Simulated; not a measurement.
# G0W0 on several functionals: ZnS2 (Pa-3)

Aim: G0W0 for ZnS2 (Pa-3) on several starting functionals, at one mesh, band count and screening cutoff.

Calculated with an electronic-structure code; G0W0 on several functionals, plane waves, PAW.

Report form: the programs' logs are mostly left out.

In doubt: masses and optical values from hybrid runs of this build are listed as unsure (steps 3, 4), which bears on the screening that GW takes from such a start.

### Step 1. Set-up

Symmetry: Pa-3, No. 205, cubic system. The conventional cell has a = 5.945 Å, b = 5.945 Å, c = 5.945 Å, α = 90.00°, β = 90.00°, γ = 90.00°. Zn has 6 S at 2.52 Å nearest. Nearest to S lie 1 S at 2.06 Å and 3 Zn at 2.52 Å. Farther neighbours and most contacts between anions are not listed.

The cell and positions are those that the Materials Project relaxed with its own functionals (PBE, PBE+U or r2SCAN), kept fixed. The default PAW set here is soft_2. Its files were made with PBE.

### Step 2. G0W0 on LDA

G0W0 replaces the xc potential by the self-energy, built once from these orbitals. Only a window of levels is corrected, while the sums run over the empty bands that the input names.

This step: G0W0 on LDA, plane waves, PAW.

Contents of input.yaml:

```yaml
crystal:
  lattice:
    - [5.94543046, 0.0, 0.0]
    - [0.0, 5.94543046, 0.0]
    - [0.0, 0.0, 5.94543046]
  atoms:
    - { symbol: Zn, position: [0.5, 0.5, 0.0] }
    - { symbol: Zn, position: [0.5, 0.0, 0.5] }
    - { symbol: Zn, position: [0.0, 0.5, 0.5] }
    - { symbol: Zn, position: [0.0, 0.0, 0.0] }
    - { symbol: S, position: [0.10024639, 0.89975361, 0.39975361] }
    - { symbol: S, position: [0.89975361, 0.39975361, 0.10024639] }
    - { symbol: S, position: [0.39975361, 0.10024639, 0.89975361] }
    - { symbol: S, position: [0.60024639, 0.60024639, 0.60024639] }
    - { symbol: S, position: [0.89975361, 0.10024639, 0.60024639] }
    - { symbol: S, position: [0.10024639, 0.60024639, 0.89975361] }
    - { symbol: S, position: [0.60024639, 0.89975361, 0.10024639] }
    - { symbol: S, position: [0.39975361, 0.39975361, 0.39975361] }
kpoints:
  mp_grid: { grid: [2, 2, 2] }
hamiltonian:
  xc: lda
scf:
  occupations: { method: fixed }
gw:
  n_empty_bands: 448
  ecut_chi: 96
  qp_bands: [v4, c4]
  qp_kpoints: band_edges
  screening: { model: contour_deformation }
```

Run with:

```
dft run input.yaml --threads 24 --pin off --max-ram 82944MiB --backend cuda --events-out ev --progress --plain --runs-dir out --devices 1 --max-vram 78GiB
```

It took 3.2 s on 1 × NVIDIA GB200 (shared by 2 runs) with 24 threads of Arm Neoverse V2, shared host; peak memory 1.5 GiB.

Numbers from this step:

```yaml
bands_summed: 496
rpa_eps_infinity_on_this_mesh_eigenvalues: 9.657, 9.657, 9.657
plane_waves_in_the_screening_matrix: 461
q_points_in_the_mesh: 8
g0w0_gap_on_the_mesh: 2.678 eV
k_of_the_valence_top: 0, 0, 0
k_of_the_conduction_bottom: 0, 0, 0
starting_gap_on_the_mesh: 1.635 eV
z_at_the_valence_top: 0.7548
z_at_the_conduction_bottom: 0.7569
least_direct_g0w0_gap_on_the_computed_points: 2.678 eV
```

The gap on the mesh goes from 1.63 eV to 2.68 eV, a correction of +1.04 eV. Between the two edge states, bare exchange in place of the xc potential would open the gap by 7.93 eV, and correlation takes back 6.89 eV.

### Step 3. G0W0 on HSE06

One-shot GW remembers its start. Another functional's orbitals and levels show by how much.

This step: G0W0 on HSE06, plane waves, PAW.

Edit input.yaml of step 2 so:

```diff
@@ -21,3 +21,3 @@
 hamiltonian:
-  xc: lda
+  xc: hse06
 scf:
```

Run time: 12 s. Hardware: 1 × NVIDIA GB200 (shared by 2 runs) with 24 threads; peak memory 1.7 GiB; 36 s of CPU time.

This step gave:

```
bands summed                                 : 496
RPA ε∞ on this mesh (eigenvalues)            : 6.241, 6.241, 6.241
plane waves in the screening matrix          : 461
q-points in the mesh                         : 8
G0W0 gap on the mesh                         : 3.299 eV
k of the valence top                         : 0, 0, 0
k of the conduction bottom                   : 0, 0, 0
starting gap on the mesh                     : 2.900 eV
Z at the valence top                         : 0.7909
Z at the conduction bottom                   : 0.7950
least direct G0W0 gap on the computed points : 3.299 eV
```

Against the run with 2×2×2 mesh, 448 empty bands, screening to 96 eV on LDA, the gap moves by +0.62 eV, while the start moved by +1.27 eV.

### Step 4. G0W0 on PBE0

This step: G0W0 on PBE0, plane waves, PAW.

Edit input.yaml of step 3 so:

```diff
@@ -21,3 +21,3 @@
 hamiltonian:
-  xc: hse06
+  xc: pbe0
 scf:
```

It took 12 s on 1 × NVIDIA GB200 (shared by 2 runs) with 24 threads; peak memory 1.7 GiB.

Numbers from this step:

* bands summed: 496
* RPA ε∞ on this mesh (eigenvalues): 5.646, 5.646, 5.646
* plane waves in the screening matrix: 461
* G0W0 gap on the mesh: 3.509 eV
* k of the valence top: 0, 0, 0
* k of the conduction bottom: 0, 0, 0
* starting gap on the mesh: 3.629 eV
* least direct G0W0 gap on the computed points: 3.509 eV

Against the run with 2×2×2 mesh, 448 empty bands, screening to 96 eV on HSE06, the gap moves by +0.21 eV, while the start moved by +0.73 eV.

### Step 5. The starts together

All on the 2×2×2 mesh with 448 empty bands and screening to 96 eV. Times are wall times on 1 × NVIDIA GB200 (shared by 2 runs) with 24 threads of Arm Neoverse V2, shared host, good to a factor of about two.

```
start  starting gap (eV)  shift (eV)  G0W0 gap (eV)  RPA ε∞ (harmonic mean)  Z (valence, conduction)   time
  LDA               1.63       +1.04           2.68                    9.66               0.75, 0.76  3.2 s
HSE06               2.90       +0.40           3.30                    6.24               0.79, 0.80   12 s
 PBE0               3.63       −0.12           3.51                    5.65               0.80, 0.81   12 s
```

How the two edges are built up, in eV (the quasiparticle level is the starting level plus Σx plus Σc less Vxc):

```
  run               edge  start      Σx     Σc     Vxc     Z     QP
  LDA        valence top   7.94  -21.71   2.39  -18.97  0.75   7.59
  LDA  conduction bottom   9.57   -8.64  -4.49  -13.83  0.76  10.27
HSE06        valence top   7.51  -21.15   2.22  -18.85  0.79   7.42
HSE06  conduction bottom  10.42   -8.27  -4.15  -12.72  0.80  10.72
 PBE0        valence top   7.15  -21.16   2.13  -19.22  0.80   7.33
 PBE0  conduction bottom  10.77   -8.24  -4.04  -12.34  0.81  10.84
```

For a hybrid start, Vxc holds its share of exact exchange.

### Step 6. Summary of results

| Property | Result |
| --- | --- |
| G0W0@LDA | 2.68 eV (start 1.63 eV) |
| G0W0@HSE06 | 3.30 eV (start 2.90 eV) |
| G0W0@PBE0 | 3.51 eV (start 3.63 eV) |
| known limits | not at the basis limit; coarse k mesh |

**Reading.** The starting gaps span 1.99 eV and the G0W0 gaps 0.83 eV. Between LDA and PBE0, 0.83 eV of the 1.99 eV survives, 42 %. PBE0 screens less than LDA (ε∞ 5.65 against 9.66). Of the 0.83 eV by which its G0W0 gap is higher, the correlation part gives +0.72 eV, and exchange with the one-particle terms, which follow the orbitals, +0.11 eV. On PBE0 the correction is negative: that start lies above its own G0W0 value. The smallest correction, −0.12 eV, is on PBE0, the start nearest to reproducing itself. Bands and cutoff are finite, so the gap is not at the basis limit. The miss can reach some tenths of an eV and take either sign; the mesh is an error of its own. The 2×2×2 mesh is coarse for this cell (its supercell is 12 Å along the shortest edge). The RPA ε∞ on it, from the LDA start, is 9.66; such meshes misread the long-range screening, most where the gap is narrow. The program warns that the mesh is coarse for exact exchange, which bears on the hybrid start's gap.

[Paths, hosts, dates, memory and timing lines, banners, echoed tables and standing remarks are left out of the program output.]

[Logs are printed without paths, hosts, clocks, repeated set-up lines and the standing remarks that a program may print on its own settings, such as how far it seeks lower states.]

[Runs of the session that timed out or met a known fault of the program may be left out.]

[Cells called generated may have been cut or substituted from an entry of the Crystallography Open Database or the Materials Project.]

[Hosts, paths, dates, database ids (printed as entryN), source tags and the programs' standing remarks are cut or masked in the printed files.]
